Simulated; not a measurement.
**Ga2O3 (R-3c): a sound gap and some common mistakes**

How do typical input mistakes show in the output? The test case is Ga2O3 (R-3c).

Method: DFT, PBE, plane waves, PAW.

## 1. Starting point

Symmetry: R-3c, No. 167, trigonal system. The conventional cell has a = 4.997 Å, b = 4.997 Å, c = 13.451 Å, α = 90.00°, β = 90.00°, γ = 120.00°. Nearest to Ga lie 6 O at 1.93 to 2.08 Å. Nearest to O lie 4 Ga at 1.93 to 2.08 Å. Farther neighbours and most contacts between anions are not listed.

The cell and positions are those that the Materials Project relaxed with its own functionals (PBE, PBE+U or r2SCAN), kept fixed. This is not the form that Ga2O3 usually takes at ambient conditions. The default PAW set here is soft_2. Its files were made with PBE.

## 2. The sound run: PBE bands

The cheap functional maps the bands first; the places of the edges decide which points the dearer methods must see.

Input file input.yaml:

```yaml
crystal:
  lattice:
    - [2.4986991939, 1.4426246522, 4.4835497685]
    - [-2.4986991939, 1.4426246522, 4.4835497685]
    - [0.0, -2.8852493044, 4.4835497685]
  atoms:
    - { symbol: Ga, position: [0.85558558, 0.85558558, 0.85558558] }
    - { symbol: Ga, position: [0.64441442, 0.64441442, 0.64441442] }
    - { symbol: Ga, position: [0.14441442, 0.14441442, 0.14441442] }
    - { symbol: Ga, position: [0.35558558, 0.35558558, 0.35558558] }
    - { symbol: O, position: [0.75, 0.44683282, 0.05316718] }
    - { symbol: O, position: [0.44683282, 0.05316718, 0.75] }
    - { symbol: O, position: [0.05316718, 0.75, 0.44683282] }
    - { symbol: O, position: [0.25, 0.55316718, 0.94683282] }
    - { symbol: O, position: [0.94683282, 0.25, 0.55316718] }
    - { symbol: O, position: [0.55316718, 0.94683282, 0.25] }
kpoints:
  mp_grid: { grid: [6, 6, 6] }
  band_path:
    path:
      - [[0.0, 0.0, 0.0], [0.5, 0.5, 0.5], [0.76431389, 0.23568611, 0.5]]
      - [[0.5, -0.23568611, 0.23568611], [0.5, 0.0, 0.0], [0.0, 0.0, 0.0], [0.36784305, -0.36784305, 0.0]]
      - [[0.63215695, 0.0, 0.36784305], [0.5, 0.0, 0.5], [0.0, 0.0, 0.0]]
    npoints: 10
hamiltonian:
  xc: pbe
scf:
  occupations: { method: fermi_dirac, width: 0.02 }
  n_extra_bands: 7
output:
  eigenvalues: true
  forces: true
  stress: true
  write_density: true
  write_potential: true
  elf: true
  volumetric_format: npy
```

Command:

```
> dft run input.yaml --threads 3 --pin off --max-ram 92160MiB --backend cuda --events-out ev --progress --plain --runs-dir out --devices 1 --max-vram 13GiB  # rebuilt from the run's record
```

Numbers of over 12 decimals in the logs are rounded to 6 here.

Output:

```text
scf.n_extra_bands = 7 over 44 filled bands (N_el = 88.0): the run solves 51 bands
GPUs: using 1 of 1 available (devices: 1).
Engine: dft, x86_64-unknown-linux-gnu
Pseudopotentials: kind: paw
Pseudopotential: Ga, paw, valence charge 13, recommended cutoff 420 eV (normal), Ga.paw
Pseudopotential: O, paw, valence charge 6, recommended cutoff 420 eV (normal), O.paw
Functional definition: PBE
  parameter kappa = 0.804
  parameter beta = 0.066725
  exchange = pbe_x(kappa = kappa, mu = beta*pi^2/3)
  correlation = pbe_c(beta = beta)
device memory: the entry about to start is reckoned to put 2.4 GiB on a device that reports 25.5 GiB free (of which the cap on the GPU budget leaves the run 13.0 GiB)
GPU FFT provider: cuFFT
GPU libraries: cuBLAS 13.8.2, cuFFT 12.4.0, cuSOLVER 12.3.4
Crystal: 10 atoms, lattice volume = 96.971 Å³
Basis set: ecut = 420 eV, 1899 PW (Γ), exchange–correlation on 72×72×72 points (8 copies of the dense FFT grid, shifted against one another)
Bands: 51, of which v1, the nominal top of the filled ones, is band 44 counted from 1 (43 counted from 0)
Symmetry: 12 space group operations
Space group: R-3c (ITA 167), of the structure as read, at distance tolerance 4.6e-5 Å
k-points: 32 of 216
Non-local potential: Ga, projectors of the file, l = 0: 2, l = 1: 2, l = 2: 3, l = 3: 1
Non-local potential: O, projectors of the file, l = 0: 2, l = 1: 2, l = 2: 1
PAW form: soft (Blöchl's): semilocal exchange-correlation on the pseudo side does not see the compensation charge
PAW one-centre angular grid: Ga, 590 points (default); XC on 64 Gauss nodes
PAW one-centre angular grid: O, 110 points (default); XC on 64 Gauss nodes
Initial density: superposition of atomic densities (neutral atoms: chi_scale 0, normalization atom), corrected by the library's trained network
Initial wavefunctions: pseudopotential atomic-orbital guess
GPU buffer pool allocated for 46656 grid points (all kernels)
GPU transforms: local potential and band sums: pruned to the plane-wave sphere, on 36×36×36
Functional: x = pbe(κ = 0.804, μ = 0.219515), c = pbe(β = 0.066725)
SCF iter   1: F=—  HF=-18539.725569 eV  |F-HF|=—  |Δ(HF+E_count)|=         —  Δρ=1.02e-3  dr2=2.18e-4  ethr=1.77e-3  ⟨swp⟩=7.6  Hψ=6027  notcnv=0
preconditioner: auto → Resta (q_TF=auto, 2.685 Å⁻¹)  ε∞=5.3  [insulator: Δε(μ)=2.783 eV  Ē_g=17.079 eV  σ=0.020 eV  W_gap=1.00  n_scr=26 (ndim 8)  ℏωp=35.4 eV  f_vac=0.015  D(μ)=0.00/eV (n_scr^D=0)  ε∞_Penn≈5.3]
SCF iter   2: F=—  HF=-18539.725846 eV  |F-HF|=—  |Δ(HF+E_count)|=   2.77e-4  Δρ=5.72e-4  dr2=6.93e-5  ethr=2.47e-7  ⟨swp⟩=2.9  Hψ=3584  notcnv=0  defer=29
SCF iter   3: F=—  HF=-18539.726545 eV  |F-HF|=—  |Δ(HF+E_count)|=   6.99e-4  Δρ=2.49e-4  dr2=1.79e-5  ethr=7.87e-8  ⟨swp⟩=2.0  Hψ=2759  notcnv=0  defer=29
SCF iter   4: F=—  HF=-18539.726619 eV  |F-HF|=—  |Δ(HF+E_count)|=   7.36e-5  Δρ=4.02e-5  dr2=1.28e-6  ethr=2.03e-8  ⟨swp⟩=2.0  Hψ=2944  notcnv=0  defer=29
SCF iter   5: F=—  HF=-18539.726621 eV  |F-HF|=—  |Δ(HF+E_count)|=   2.00e-6  Δρ=1.19e-5  dr2=1.39e-7  ethr=1.46e-9  ⟨swp⟩=2.0  Hψ=2933  notcnv=0  defer=29
SCF iter   6: F=-18539.726621 eV  HF=-18539.726621 eV  |F-HF|=2.68e-9  |Δ(HF+E_count)|=   1.95e-7  Δρ=2.67e-6  dr2=8.23e-9  ethr=1.14e-10  ⟨swp⟩=13.1  Hψ=11722  notcnv=0
SCF 1 converged in 6 iterations: F = -18539.726621 eV  dr2 = 8.23e-9
[...]
device memory: the entry about to start is reckoned to put 2.2 GiB on a device that reports 26.0 GiB free (of which the cap on the GPU budget leaves the run 13.0 GiB)
NSCF: frozen V_eff on 73 k-points
SCF converged after 6 iterations
Free energy (F): -18539.726621 eV
Harris-Foulkes:  -18539.726621 eV  (|F-HF|=2.68e-9)
Internal energy: -18539.726621 eV  (E = F + TS)
E sigma→0 (E₀):  -18539.726621 eV
Fermi energy:    10.561566 eV
--- Per-component energies (eV) ---
  E_band       = 7.459061
  E_kinetic    = 1524.241770
  E_local      = -8530.721426  (includes V_loc(G=0)·N_el)
  E_nonlocal   = 2024.129315
  E_hartree    = 3856.537413
  E_xc         = -713.433007
  E_vxc        = -791.912237  (∫ρ·V_xc dr)
  E_paw        = -8946.886211  (= ΣΔE_a)
  E_vpaw       = -1931.365217  (= ΣTr[D̂ρ^β])
  E_aug_tail   = 0.014648  (compensation charges beyond the density's cutoff)
  E_ewald      = -7753.609124
  E_smearing   = -0.000000  (= −TS)
  E_closure    = -0.000000  (closes the sum)
  Σ components = -18539.726621   (vs F -18539.726621, Δ=0.00e0)
--- Forces (eV/Å), atoms counted from 1 ---
  atom   1  Ga    -0.00000000    -0.00000000     0.04706978
  atom   2  Ga    -0.00000000     0.00000000    -0.04706978
  atom   3  Ga     0.00000000     0.00000000    -0.04706978
  atom   4  Ga     0.00000000    -0.00000000     0.04706978
  atom   5  O      0.00489055    -0.00847068    -0.00000000
  atom   6  O     -0.00978110     0.00000000    -0.00000000
  atom   7  O      0.00489055     0.00847068     0.00000000
  atom   8  O     -0.00489055     0.00847068     0.00000000
  atom   9  O     -0.00489055    -0.00847068    -0.00000000
  atom  10  O      0.00978110     0.00000000    -0.00000000
  max |Σ_I F_I| component: 1.21e-17 eV/Å
--- Stress (GPa, compression-positive) ---
        8.187766      -0.000000       0.000000
        0.000000       8.187766      -0.000000
        0.000000      -0.000000       7.600734
  P = ⅓ Tr σ = 7.9921 GPa (79.921 kbar)
--- Band table (eV; the first three rows and the last of 32) ---
  k-point 0: bands = [... 40 lower, 8.8342, 8.8342, 8.8970, 8.8970, 11.9365, 15.8181, 15.9705, 18.0314, ... 3 higher]
  k-point 1: bands = [... 40 lower, 8.6239, 8.7074, 8.9631, 9.0735, 12.7820, 15.7200, 16.3197, 17.6708, ... 3 higher]
  k-point 2: bands = [... 40 lower, 8.4266, 8.5067, 8.9550, 9.0904, 14.2613, 15.6010, 16.2641, 16.8799, ... 3 higher]
  k-point 31: bands = [... 40 lower, 8.8496, 8.8496, 8.8496, 8.8496, 14.9934, 14.9934, 17.0053, 17.0053, ... 3 higher]
```

Elapsed: 6.1 s, on 1 × NVIDIA H100 80GB HBM3 (shared by 6 runs) with 3 threads of AMD EPYC 7R13 (Zen 3), shared host; peak memory 0.96 GiB; 6.1 s of CPU time.

The column dr2 measures how far the density is from self-consistency, as an energy; F and HF (Harris–Foulkes) agree once it is small.

Numbers from this step:

- pressure: 7.992 GPa
- filled bands: 44
- gap: 2.788 eV
- valence top at: k = (0.000, 0.167, -0.167)
- conduction bottom at: Γ
- least direct gap: 3.040 eV

The gap is indirect, with the least direct gap 0.25 eV higher. The pressure of 8 GPa says that this functional would expand the cell; it is kept.

## 3. Faulty input 1

input.yaml, the sections that differ from step 2:

```yaml
kpoints:
  mp_grid: { grid: [6, 6, 6] }
  band_path:
    path:
      - [0.0, 0.0, 0.0]
      - [0.5, 0.5, 0.5]
      - [0.76431389, 0.23568611, 0.5]
      - [0.5, -0.23568611, 0.23568611]
      - [0.5, 0.0, 0.0]
      - [0.36784305, -0.36784305, 0.0]
      - [0.63215695, 0.0, 0.36784305]
      - [0.5, 0.0, 0.5]
      - [0.0, 0.1666666667, -0.1666666667]
    npoints: 1
scf:
  occupations: { method: fermi_dirac, width: 0.02 }
  n_extra_bands: 7
  max_iter: 60
basis:
  ecutwfc: 80
# crystal, hamiltonian, output: as in step 2
```

Output:

```text
Warning: basis.ecutwfc = 80 eV is below the records' recommended 420 eV, and the density's cutoff is lower with it unless basis.ecutrho_ratio is high enough to keep the records' density cutoff: compare with a run at a higher cutoff
[...]
GPUs: using 1 of 1 available (devices: 1).
[...]
GPU FFT provider: cuFFT
GPU libraries: cuBLAS 13.8.2, cuFFT 12.4.0, cuSOLVER 12.3.4
Crystal: 10 atoms, lattice volume = 96.971 Å³
Basis set: ecut = 80 eV, 169 PW (Γ), exchange–correlation on 32×32×32 points (8 copies of the dense FFT grid, shifted against one another)
Bands: 51, of which v1, the nominal top of the filled ones, is band 44 counted from 1 (43 counted from 0)
Symmetry: 12 space group operations
[...]
k-points: 32 of 216
[...]
GPU buffer pool allocated for 4096 grid points (all kernels)
[...]
SCF iter   1: F=—  HF=-17697.523545 eV  |F-HF|=—  |Δ(HF+E_count)|=         —  Δρ=1.51e0  dr2=1.13e3  ethr=1.77e-3  ⟨swp⟩=5.6  Hψ=9513  notcnv=0
[...]
SCF iter  10: F=-16875.628496 eV  HF=-16875.628496 eV  |F-HF|=1.43e-8  |Δ(HF+E_count)|=   2.28e-7  Δρ=9.17e-6  dr2=6.52e-8  ethr=1.14e-10  ⟨swp⟩=15.2  Hψ=15953  notcnv=0
SCF 1 converged in 10 iterations: F = -16875.628496 eV  dr2 = 6.52e-8
[...]
NSCF: frozen V_eff on 9 k-points
SCF converged after 10 iterations
Free energy (F): -16875.628496 eV
[...]
Internal energy: -16875.623360 eV  (E = F + TS)
E sigma→0 (E₀):  -16875.625928 eV
Entropy (-TS):   -0.005136 eV (-0.514 meV/atom)
Fermi energy:    12.960412 eV
[...]
--- Forces (eV/Å), atoms counted from 1 ---
  atom   1  Ga    -0.00000000    -0.00000000     6.88212182
  atom   2  Ga    -0.00000000     0.00000000    -6.88212182
  atom   3  Ga     0.00000000     0.00000000    -6.88212182
  atom   4  Ga     0.00000000    -0.00000000     6.88212182
  atom   5  O      1.38488748    -2.39869548    -0.00000000
  atom   6  O     -2.76977496     0.00000000    -0.00000000
  atom   7  O      1.38488748     2.39869548     0.00000000
  atom   8  O     -1.38488748     2.39869548     0.00000000
  atom   9  O     -1.38488748    -2.39869548    -0.00000000
  atom  10  O      2.76977496    -0.00000000    -0.00000000
  max |Σ_I F_I| component: 8.93e-16 eV/Å
--- Stress (GPa, compression-positive) ---
     -264.118078      -0.000000       0.000000
        0.000000    -264.118078       0.000000
        0.000000       0.000000    -240.599225
  P = ⅓ Tr σ = -256.2785 GPa (-2562.785 kbar)
--- Band table (eV; the first three rows and the last of 32) ---
  k-point 0: bands = [... 40 lower, 9.8182, 10.9614, 11.3138, 11.3138, 13.1598, 13.1598, 13.8160, 13.8160, ... 3 higher]
  k-point 1: bands = [... 40 lower, 10.6752, 11.2159, 12.4210, 13.1275, 13.3107, 14.1253, 14.2372, 15.0707, ... 3 higher]
  k-point 2: bands = [... 40 lower, 11.0661, 11.2735, 13.2709, 13.7627, 13.9359, 14.4707, 14.5790, 15.7111, ... 3 higher]
  k-point 31: bands = [... 40 lower, 11.4666, 11.4666, 11.7710, 11.7710, 13.7914, 13.7914, 13.7914, 13.7914, ... 3 higher]
```

Run time: 5.8 s. Hardware: 1 × NVIDIA H100 80GB HBM3 (shared by 6 runs) with 3 threads; peak memory 0.95 GiB; 3.5 s of CPU time.

It printed:

```
Fermi energy     : 12.96 eV
pressure         : -256.3 GPa
gap              : -1.500 eV
least direct gap : 1.58e-12 eV
```

Question: What is wrong here?

The run ended normally, though the input holds a fault or crude settings.

The fault: cutoff far too low. The basis can't hold the pseudo-orbitals, so levels and energy are far off. The gap by band count reads -1.50 eV (the bands overlap) against 2.79 eV.

## 4. Faulty input 2

input.yaml: that of step 3 with these lines changed.

```diff
@@ -33,5 +33,4 @@
 scf:
-  occupations: { method: fermi_dirac, width: 0.02 }
-  n_extra_bands: 7
-  max_iter: 60
+  occupations: { method: fermi_dirac, width: 1.0 }
+  n_extra_bands: 28
 output:
@@ -44,3 +43 @@
   volumetric_format: npy
-basis:
-  ecutwfc: 80
```

Output:

```text
[...]
GPUs: using 1 of 1 available (devices: 1).
[...]
GPU FFT provider: cuFFT
GPU libraries: cuBLAS 13.8.2, cuFFT 12.4.0, cuSOLVER 12.3.4
Crystal: 10 atoms, lattice volume = 96.971 Å³
Basis set: ecut = 420 eV, 1899 PW (Γ), exchange–correlation on 72×72×72 points (8 copies of the dense FFT grid, shifted against one another)
Bands: 72, of which v1, the nominal top of the filled ones, is band 44 counted from 1 (43 counted from 0)
Symmetry: 12 space group operations
[...]
k-points: 32 of 216
[...]
GPU buffer pool allocated for 46656 grid points (all kernels)
[...]
SCF iter   1: F=—  HF=-18540.430230 eV  |F-HF|=—  |Δ(HF+E_count)|=         —  Δρ=5.53e-3  dr2=2.35e-2  ethr=1.77e-3  ⟨swp⟩=7.3  Hψ=9253  notcnv=0
[...]
SCF iter   7: F=-18540.425457 eV  HF=-18540.425457 eV  |F-HF|=1.75e-8  |Δ(HF+E_count)|=   3.59e-7  Δρ=4.72e-6  dr2=2.88e-8  ethr=1.14e-10  ⟨swp⟩=8.9  Hψ=13777  notcnv=0
SCF 1 converged in 7 iterations: F = -18540.425457 eV  dr2 = 2.88e-8
[...]
SCF converged after 7 iterations
Free energy (F): -18540.425457 eV
[...]
Internal energy: -18537.499493 eV  (E = F + TS)
E sigma→0 (E₀):  -18538.962475 eV
Entropy (-TS):   -2.925965 eV (-292.596 meV/atom)
Fermi energy:    12.306440 eV
[...]
--- Forces (eV/Å), atoms counted from 1 ---
  atom   1  Ga     0.00000000    -0.00000000     0.09070424
  atom   2  Ga    -0.00000000     0.00000000    -0.09070424
  atom   3  Ga     0.00000000     0.00000000    -0.09070424
  atom   4  Ga     0.00000000    -0.00000000     0.09070424
  atom   5  O      0.00783194    -0.01356531    -0.00000000
  atom   6  O     -0.01566387     0.00000000    -0.00000000
  atom   7  O      0.00783194     0.01356531     0.00000000
  atom   8  O     -0.00783194     0.01356531     0.00000000
  atom   9  O     -0.00783194    -0.01356531    -0.00000000
  atom  10  O      0.01566387     0.00000000    -0.00000000
  max |Σ_I F_I| component: 2.78e-17 eV/Å
--- Stress (GPa, compression-positive) ---
       14.299667      -0.000000       0.000000
       -0.000000      14.299667      -0.000000
        0.000000      -0.000000      12.965641
  P = ⅓ Tr σ = 13.8550 GPa (138.550 kbar)
--- Band table (eV; the first three rows and the last of 32) ---
  k-point 0: bands = [... 40 lower, 8.7832, 8.7832, 8.8397, 8.8397, 11.9205, 15.8087, 15.9600, 18.0060, ... 24 higher]
  k-point 1: bands = [... 40 lower, 8.5741, 8.6567, 8.9055, 9.0149, 12.7594, 15.7105, 16.3063, 17.6477, ... 24 higher]
  k-point 2: bands = [... 40 lower, 8.3733, 8.4527, 8.8975, 9.0327, 14.2352, 15.5919, 16.2511, 16.8575, ... 24 higher]
  k-point 31: bands = [... 40 lower, 8.7959, 8.7959, 8.7959, 8.7959, 14.9707, 14.9707, 16.9980, 16.9980, ... 24 higher]
```

The job ended after 5.8 s (1 × NVIDIA H100 80GB HBM3 (shared by 6 runs) with 3 threads; peak memory 0.98 GiB; 4.5 s of CPU time).

It printed:

```
Fermi energy     : 12.31 eV
pressure         : 13.85 GPa
gap              : 2.830 eV
least direct gap : 3.081 eV
```

What is wrong here?

The run ended normally, though the input holds a fault or crude settings.

The fault: smearing of electronvolts. Such a width moves electrons across the gap and changes the density. The gap by band count reads 2.83 eV against 2.79 eV.

(Continued in part 2 of 2.)

[Paths, hosts, dates, memory and timing lines, banners, echoed tables and standing remarks are left out of the program output.]

[Logs are printed without paths, hosts, clocks, repeated set-up lines and the standing remarks that a program may print on its own settings, such as how far it seeks lower states.]

[Runs of the session that timed out or met a known fault of the program may be left out.]

[Cells called generated may have been cut or substituted from an entry of the Crystallography Open Database or the Materials Project.]

[Hosts, paths, dates, database ids (printed as entryN), source tags and the programs' standing remarks are cut or masked in the printed files.]
